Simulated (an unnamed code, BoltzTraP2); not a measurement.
# How the level of theory moves the band edges of Bi2Se3

Aim: how much do the gap and the masses of Bi2Se3 depend on the level of theory, and what does each level cost?

Program: the unnamed code. Level of theory: DFT PBEsol, scalar-relativistic, plane waves, PAW, in the first sound run; inputs show where later runs differ. Results are calculated unless marked as measured.

Experimental background.

For Bi2Se3, rhombohedral alpha (bulk crystal), “Pressure-induced phase transition in Bi2Se3 at 3 GPa: electronic topological transition or not?” (2016, arxiv:1602.05854) quotes earlier work: band gap (bulk band gap, quoted from earlier experiment) about 0.35 eV [literature value quoted in passing; method, temperature and doping not given].

For Bi2Se3, rhombohedral tetradymite type (quoted from earlier work), “Nuclear magnetic resonance as a probe of electronic states of Bi2Se3” (2013, arxiv:1304.6768) quotes earlier work: effective mass (conduction electron effective mass from ARPES) 0.19 m0 [literature ARPES value used as input to the Pauli susceptibility; sample doping and …].

Report form: the programs' logs are mostly left out.

## Step 1: Starting point

The structure is trigonal, space group R-3m (No. 166). The conventional cell has a = 4.143 Å, b = 4.143 Å, c = 28.636 Å, α = 90.00°, β = 90.00°, γ = 120.00°. Nearest to Bi lie 6 Se at 2.85 to 3.07 Å. Se has 6 Bi at 3.07 Å nearest. Nearest to Se lie 3 Bi at 2.85 Å. Farther neighbours and most contacts between anions are not listed.

## Step 2: Run at the given cell

The cell keeps its given size, so that the results do not carry the functional's error in volume. The ions relax in it.

The input, input.yaml:

```yaml
crystal:
  lattice:
    - [2.0715, 1.195981, 9.545333]
    - [-2.0715, 1.195981, 9.545333]
    - [0.0, -2.391962, 9.545333]
  atoms:
    - { symbol: Bi, position: [0.4008, 0.4008, 0.4008] }
    - { symbol: Bi, position: [0.5992, 0.5992, 0.5992] }
    - { symbol: Se, position: [1.0, 0.0, 0.0] }
    - { symbol: Se, position: [0.2117, 0.2117, 0.2117] }
    - { symbol: Se, position: [0.7883, 0.7883, 0.7883] }
kpoints:
  mp_grid: { grid: [12, 12, 12] }
hamiltonian:
  xc: pbesol
scf:
  occupations: { method: gaussian, width: 0.01 }
output:
  forces: true
  stress: true
  eigenvalues: true
  populations: true
  write_density: true
  write_potential: true
  elf: true
  volumetric_format: npy
relax:
  adjacent_minimum: "off"
  f_tol: 0.001
  max_steps: 60
```

Started as:

```sh
$ dft run input.yaml --threads 4 --pin off --max-ram 16384MiB --backend cpu --events-out ev --progress --plain --runs-dir out
```

It took 71 s on 4 threads of Arm Neoverse V2, shared host; peak memory 1.1 GiB.

The steps of the relaxation:

```
step  energy less that of the first step (eV)  largest force component (eV/Å)
   1                                   0.0000                          0.1517
   2                                   0.0025                          0.2258
   3                                  -0.0026                          0.0022
   4                                  -0.0026                          0.0004
```

Relaxation step 2 was tried and not accepted.

The run keeps the 12 symmetry operations that it works with, so distortions that break them were not tested.

The atoms that moved most (Å):

```
atom     dx     dy      dz  length
 Bi1  0.000  0.000  -0.020   0.020
 Bi2  0.000  0.000   0.020   0.020
 Se4  0.000  0.000   0.010   0.010
 Se5  0.000  0.000  -0.010   0.010
```

Final coordinates:

```cif
data_structure
_symmetry_space_group_name_H-M 'P 1'
_symmetry_Int_Tables_number 1
_cell_length_a 9.8405
_cell_length_b 9.8405
_cell_length_c 9.8405
_cell_angle_alpha 24.304
_cell_angle_beta 24.304
_cell_angle_gamma 24.304
_cell_volume 141.89
loop_
_atom_site_label
_atom_site_type_symbol
_atom_site_fract_x
_atom_site_fract_y
_atom_site_fract_z
_atom_site_occupancy
Bi1 Bi 0.40009 0.40009 0.40009 1
Bi2 Bi 0.59991 0.59991 0.59991 1
Se3 Se 0.00000 0.00000 0.00000 1
Se4 Se 0.21204 0.21204 0.21204 1
Se5 Se 0.78796 0.78796 0.78796 1
```

This step gave:

| Quantity | Value |
| --- | --- |
| free energy | -40758.5137 eV |
| pressure | -0.2735 GPa |
| energy per atom | -8151.7027 eV |
| volume per atom | 28.38 Å³ |
| VBM k | 0, 0, 0 |
| CBM k | 0, 0, 0 |
| gap on the ground-state mesh | 0.1272 eV |
| direct gap on the ground-state mesh | 0.1272 eV |

The relaxation ends 0.5 meV an atom lower, with a largest force component of 3.5e-4 eV/Å.

## Step 3: Effective masses

Central differences along 13 directions give the curvature at each extremum. Two step lengths are used, which the caption names.

The input, input.yaml:

```yaml
crystal:
  lattice:
    - [2.0714999284, 1.1959810413, 9.545333]
    - [-2.0714999284, 1.1959810413, 9.545333]
    - [0.0, -2.3919620826, 9.545333]
  atoms:
    - { symbol: Bi, position: [0.4000915469, 0.4000915469, 0.4000915469] }
    - { symbol: Bi, position: [0.5999084531, 0.5999084531, 0.5999084531] }
    - { symbol: Se, position: [1.0, 0.0, 0.0] }
    - { symbol: Se, position: [0.2120380909, 0.2120380909, 0.2120380909] }
    - { symbol: Se, position: [0.7879619091, 0.7879619091, 0.7879619091] }
kpoints:
  mp_grid: { grid: [12, 12, 12] }
hamiltonian:
  xc: pbesol
scf:
  occupations: { method: gaussian, width: 0.01 }
  n_extra_bands: 11
output:
  eigenvalues: true
  eigenstates:
    kpoints:
      - [0.0, 0.0, 0.0]
      - [0.002637516, -0.002637516, 0.0]
      - [0.00152277, 0.00152277, -0.003045541]
      - [0.012153495, 0.012153495, 0.012153495]
      - [0.002941766, -0.000788244, -0.002153522]
      - [0.000788244, -0.002941766, 0.002153522]
      - [0.010458824, 0.006728814, 0.008593819]
      - [-0.006728814, -0.010458824, -0.008593819]
      [... 257 more points cut here ...]
checkpoint:
  read: start.run
  write: ck
  compress: false
  write_wavefunctions: false
  write_every: 100000
```

The job ended after 28 s (4 threads; peak memory 1.1 GiB; 1.8 min of CPU time).

This step gave:

| Property | Result |
| --- | --- |
| gap | 0.1272 eV |
| least direct gap at the extrema | 0.1272 eV |

Principal masses from central differences at 0.008 and 0.03 1/Å; none where several bands meet, where no mass tensor could be fitted or where the gap at the point is too small for a parabola; further search points (duplicates, points on the flank of a listed extremum, points without a mass tensor) are left out. Band extrema:

```
      band             point      k1      k2      k3  valleys in the zone  degeneracy  E - E_VBM (eV)  direct gap there (eV)  m1 (m_e)  m2 (m_e)  m3 (m_e)  DOS mass of one valley (m_e)  conductivity mass (m_e)  non-parabolicity (1/eV)
conduction                 Γ       0       0       0                    1           1          0.1272                 0.1272    0.0873    0.0898    0.0898                         0.089                    0.089                      3.6
conduction  (0.18,0.18,0.48)  0.1823  0.1823  0.4849                    6           1          0.7584                  1.075     0.106     0.156     0.565                         0.211                    0.171                      1.2
conduction                 L       0       0    -0.5                    3           1          0.7912                  1.353    0.0963     0.156       3.9                         0.388                    0.176                     0.98
   valence                 Γ       0       0       0                    1           1               0                 0.1272    0.0869     0.151     0.151                         0.126                    0.121                      5.7
```

The refined gap is 0.127 eV, within a few meV of the value on the ground-state mesh. Spin–orbit coupling is left out, and with these heavy atoms it can move the edges and change the masses.

## Step 4: Self-consistent run, PBE with spin–orbit coupling

This step: DFT PBE, spin-orbit coupling, plane waves, PAW (unnamed code).

input.yaml, the sections that differ from step 3:

```yaml
hamiltonian:
  xc: pbe
  pseudopotentials: { kind: paw_fr }
scf:
  occupations: { method: gaussian, width: 0.01 }
output:
  forces: true
  stress: true
  eigenvalues: true
  populations: true
magnetization:
  noncollinear: true
  spin_orbit: true
# crystal, kpoints: as in step 3
# checkpoint: removed
```

Run time: 2.2 min. Hardware: 4 threads; peak memory 3.4 GiB; 8.5 min of CPU time.

This step gave:

* free energy: -41285.9819 eV
* pressure: 2.972 GPa
* energy per atom: -8257.1964 eV
* VBM k: 0.25, 0.3333, 0.3333
* gap on the ground-state mesh: 0.2509 eV
* direct gap on the ground-state mesh: 0.3665 eV

For the gap on the ground-state mesh, step 3 gave 0.127 eV; this run, with PBE spin-orbit and other band count, gives 0.251 eV.

## Step 5: Effective masses, PBE with spin–orbit coupling

input.yaml, the sections that differ from step 4:

```yaml
scf:
  occupations: { method: gaussian, width: 0.01 }
  n_extra_bands: 22
output:
  eigenvalues: true
  eigenstates:
    kpoints:
      - [0.0, 0.0, 0.0]
      - [0.002637516, -0.002637516, 0.0]
      - [0.00152277, 0.00152277, -0.003045541]
      - [0.012153495, 0.012153495, 0.012153495]
      - [0.002941766, -0.000788244, -0.002153522]
      - [0.000788244, -0.002941766, 0.002153522]
      - [0.010458824, 0.006728814, 0.008593819]
      - [-0.006728814, -0.010458824, -0.008593819]
      [... 204 more points cut here ...]
checkpoint:
  read: start.run
  write: ck
  compress: false
  write_wavefunctions: false
  write_every: 100000
# crystal, kpoints, hamiltonian, magnetization: as in step 4
```

Run time: 5 min. Hardware: 4 threads; peak memory 3.5 GiB.

Numbers from this step:

```yaml
gap: 0.2471 eV
valence_splittings: 0.4717, 0.95 eV below the top, at the valence-band maximum
least_direct_gap_at_the_extrema: 0.3665 eV
```

Principal masses from central differences at 0.008 and 0.03 1/Å; none where several bands meet, where no mass tensor could be fitted or where the gap at the point is too small for a parabola. Band extrema:

```
      band             point      k1      k2       k3  valleys in the zone  degeneracy  E - E_VBM (eV)  direct gap there (eV)  m1 (m_e)  m2 (m_e)  m3 (m_e)  DOS mass of one valley (m_e)  conductivity mass (m_e)  non-parabolicity (1/eV)
conduction                 Γ       0       0        0                    1           2          0.2471                 0.3665      1.05      1.06      1.33                          1.14                     1.13                        -
conduction     (0,0.42,0.58)       0  0.4188  -0.4188                    6           2           1.113                   1.39     0.146      0.29      0.83                         0.328                    0.261                        -
   valence  (0.28,0.38,0.38)  0.2848  0.3756   0.3756                    6           2               0                  0.392     0.102     0.155     0.803                         0.234                    0.172                      3.3
   valence  (0.24,0.24,0.49)   0.239   0.239   0.4912                    6           2          -0.017                 0.6652     0.141     0.164      1.22                         0.305                    0.214                        -
```

The gap goes from 0.13 eV at the first level to 0.25 eV.

## Step 6: Self-consistent run, BLYP

This step: DFT BLYP, scalar-relativistic, plane waves, PAW (unnamed code).

input.yaml, the sections that differ from step 5:

```yaml
hamiltonian:
  xc: blyp
scf:
  occupations: { method: gaussian, width: 0.01 }
output:
  forces: true
  stress: true
  eigenvalues: true
  populations: true
# crystal, kpoints: as in step 5
# magnetization: removed
# checkpoint: removed
```

Run time: 17 s. Hardware: 4 threads; peak memory 1.1 GiB; 65 s of CPU time.

This step gave:

| Property | Result |
| --- | --- |
| free energy | -41292.7228 eV |
| pressure | 6.339 GPa |
| energy per atom | -8258.5446 eV |
| VBM k | 0, 0, 0 |
| gap on the ground-state mesh | 0.2576 eV |
| direct gap on the ground-state mesh | 0.2576 eV |

Between step 3 and this run (BLYP and other band count) the value for the gap on the ground-state mesh moves from 0.127 eV to 0.258 eV.

## Step 7: Curvature at the band edges, BLYP

Against step 3, at the same geometry, the functional changes.

input.yaml, the sections that differ from step 6:

```yaml
scf:
  occupations: { method: gaussian, width: 0.01 }
  n_extra_bands: 11
output:
  eigenvalues: true
  eigenstates:
    kpoints:
      - [0.0, 0.0, 0.0]
      - [0.002637516, -0.002637516, 0.0]
      - [0.00152277, 0.00152277, -0.003045541]
      - [0.012153495, 0.012153495, 0.012153495]
      - [0.002941766, -0.000788244, -0.002153522]
      - [0.000788244, -0.002941766, 0.002153522]
      - [0.010458824, 0.006728814, 0.008593819]
      - [-0.006728814, -0.010458824, -0.008593819]
      [... 257 more points cut here ...]
checkpoint:
  read: start.run
  write: ck
  compress: false
  write_wavefunctions: false
  write_every: 100000
# crystal, kpoints, hamiltonian: as in step 6
```

Total energies of two functionals don't compare.

Wall time 25 s (4 threads); peak memory 1.1 GiB; 98 s of CPU time.

This step gave:

| Item | Value |
| --- | --- |
| gap | 0.2576 eV |
| least direct gap at the extrema | 0.2576 eV |

Principal masses from central differences at 0.008 and 0.03 1/Å; none where several bands meet, where no mass tensor could be fitted or where the gap at the point is too small for a parabola; further search points (duplicates, points on the flank of a listed extremum, points without a mass tensor) are left out. Band extrema:

```
      band             point      k1      k2      k3  valleys in the zone  degeneracy  E - E_VBM (eV)  direct gap there (eV)  m1 (m_e)  m2 (m_e)  m3 (m_e)  DOS mass of one valley (m_e)  conductivity mass (m_e)  non-parabolicity (1/eV)
conduction                 Γ       0       0       0                    1           1          0.2576                 0.2576       0.1       0.1     0.166                         0.118                    0.115                      2.1
conduction  (0.18,0.18,0.49)  0.1846  0.1846  0.4915                    6           1           0.852                  1.175     0.113     0.169     0.639                          0.23                    0.184                      1.2
conduction                 L       0       0    -0.5                    3           1          0.8892                  1.435     0.103     0.167      5.08                         0.444                    0.189                     0.99
   valence                 Γ       0       0       0                    1           1               0                 0.2576     0.156     0.156     0.163                         0.158                    0.158                        -
```

The gap goes from 0.13 eV at the first level to 0.26 eV.

## Step 8: Self-consistent run, r2SCAN

The same cell under r2SCAN, with the cutoff that its files recommend.

This step: DFT r2SCAN, scalar-relativistic, plane waves, PAW (unnamed code).

input.yaml, the sections that differ from step 7:

```yaml
hamiltonian:
  xc: r2scan
scf:
  occupations: { method: gaussian, width: 0.01 }
output:
  forces: true
  stress: true
  eigenvalues: true
  populations: true
# crystal, kpoints: as in step 7
# checkpoint: removed
```

Elapsed: 34 s, on 4 threads; peak memory 1.5 GiB.

Numbers from this step:

```yaml
free_energy: -41258.5964 eV
pressure: 1.444 GPa
energy_per_atom: -8251.7193 eV
gap_on_the_ground_state_mesh: 0.4768 eV
direct_gap_on_the_ground_state_mesh: 0.4768 eV
```

Against step 6 (now r2SCAN and cutoff 500 eV), the gap on the ground-state mesh goes from 0.258 to 0.477 eV and the pressure goes from 6.34 GPa to 1.44 GPa.

## Step 9: Effective masses, r2SCAN

Against step 7, at the same geometry, the functional and the cutoff change.

input.yaml, the sections that differ from step 8:

```yaml
scf:
  occupations: { method: gaussian, width: 0.01 }
  n_extra_bands: 11
output:
  eigenvalues: true
  eigenstates:
    kpoints:
      - [0.0, 0.0, 0.0]
      - [0.002637516, -0.002637516, 0.0]
      - [0.00152277, 0.00152277, -0.003045541]
      - [0.012153495, 0.012153495, 0.012153495]
      - [0.002941766, -0.000788244, -0.002153522]
      - [0.000788244, -0.002941766, 0.002153522]
      - [0.010458824, 0.006728814, 0.008593819]
      - [-0.006728814, -0.010458824, -0.008593819]
      [... 257 more points cut here ...]
checkpoint:
  read: start.run
  write: ck
  compress: false
  write_wavefunctions: false
  write_every: 100000
# crystal, kpoints, hamiltonian: as in step 8
```

The cutoff isn't typed and follows the default for these files.

The job ended after 50 s (4 threads; peak memory 1.5 GiB; 3.3 min of CPU time).

Numbers from this step:

* gap: 0.4768 eV
* least direct gap at the extrema: 0.4768 eV

Principal masses from central differences at 0.008 and 0.03 1/Å; none where several bands meet, where no mass tensor could be fitted or where the gap at the point is too small for a parabola; further search points (duplicates, points on the flank of a listed extremum, points without a mass tensor) are left out. Band extrema:

```
      band             point      k1      k2      k3  valleys in the zone  degeneracy  E - E_VBM (eV)  direct gap there (eV)  m1 (m_e)  m2 (m_e)  m3 (m_e)  DOS mass of one valley (m_e)  conductivity mass (m_e)  non-parabolicity (1/eV)
conduction                 Γ       0       0       0                    1           1          0.4768                 0.4768      0.11      0.11     0.289                         0.152                    0.139                      1.4
conduction  (0.18,0.18,0.49)  0.1816  0.1816  0.4913                    6           1           1.078                  1.419     0.119     0.186     0.719                         0.252                    0.198                        1
conduction                 L       0       0    -0.5                    3           1             1.1                   1.69     0.106     0.183      4.06                         0.429                    0.198                     0.93
   valence                 Γ       0       0       0                    1           1               0                 0.4768     0.157     0.157      0.27                         0.188                    0.183                        -
```

The gap goes from 0.13 eV at the first level to 0.48 eV.

## Step 10: Ground state, PBE

The same cell under PBE, so that only the level of theory changes.

This step: DFT PBE, scalar-relativistic, plane waves, PAW (unnamed code).

input.yaml, the sections that differ from step 9:

```yaml
hamiltonian:
  xc: pbe
scf:
  occupations: { method: gaussian, width: 0.01 }
output:
  forces: true
  stress: true
  eigenvalues: true
  populations: true
# crystal, kpoints: as in step 9
# checkpoint: removed
```

Run time: 16 s. Hardware: 4 threads; peak memory 1.1 GiB.

Numbers from this step:

- free energy: -41202.2136 eV
- pressure: 2.593 GPa
- energy per atom: -8240.4427 eV
- gap on the ground-state mesh: 0.2055 eV
- direct gap on the ground-state mesh: 0.2055 eV

Against step 8 (now PBE and cutoff 420 eV), the gap on the ground-state mesh goes from 0.477 to 0.205 eV and the pressure goes from 1.44 GPa to 2.59 GPa.

(Continued in part 2 of 2.)

[Launcher and loader lines and one remark on files are left out of these logs.]

[Logs are printed without paths, hosts, clocks, repeated set-up lines and the standing remarks that a program may print on its own settings, such as how far it seeks lower states.]

[Hosts, paths, dates, database ids (printed as entryN), source tags and the programs' standing remarks are cut or masked in the printed files.]
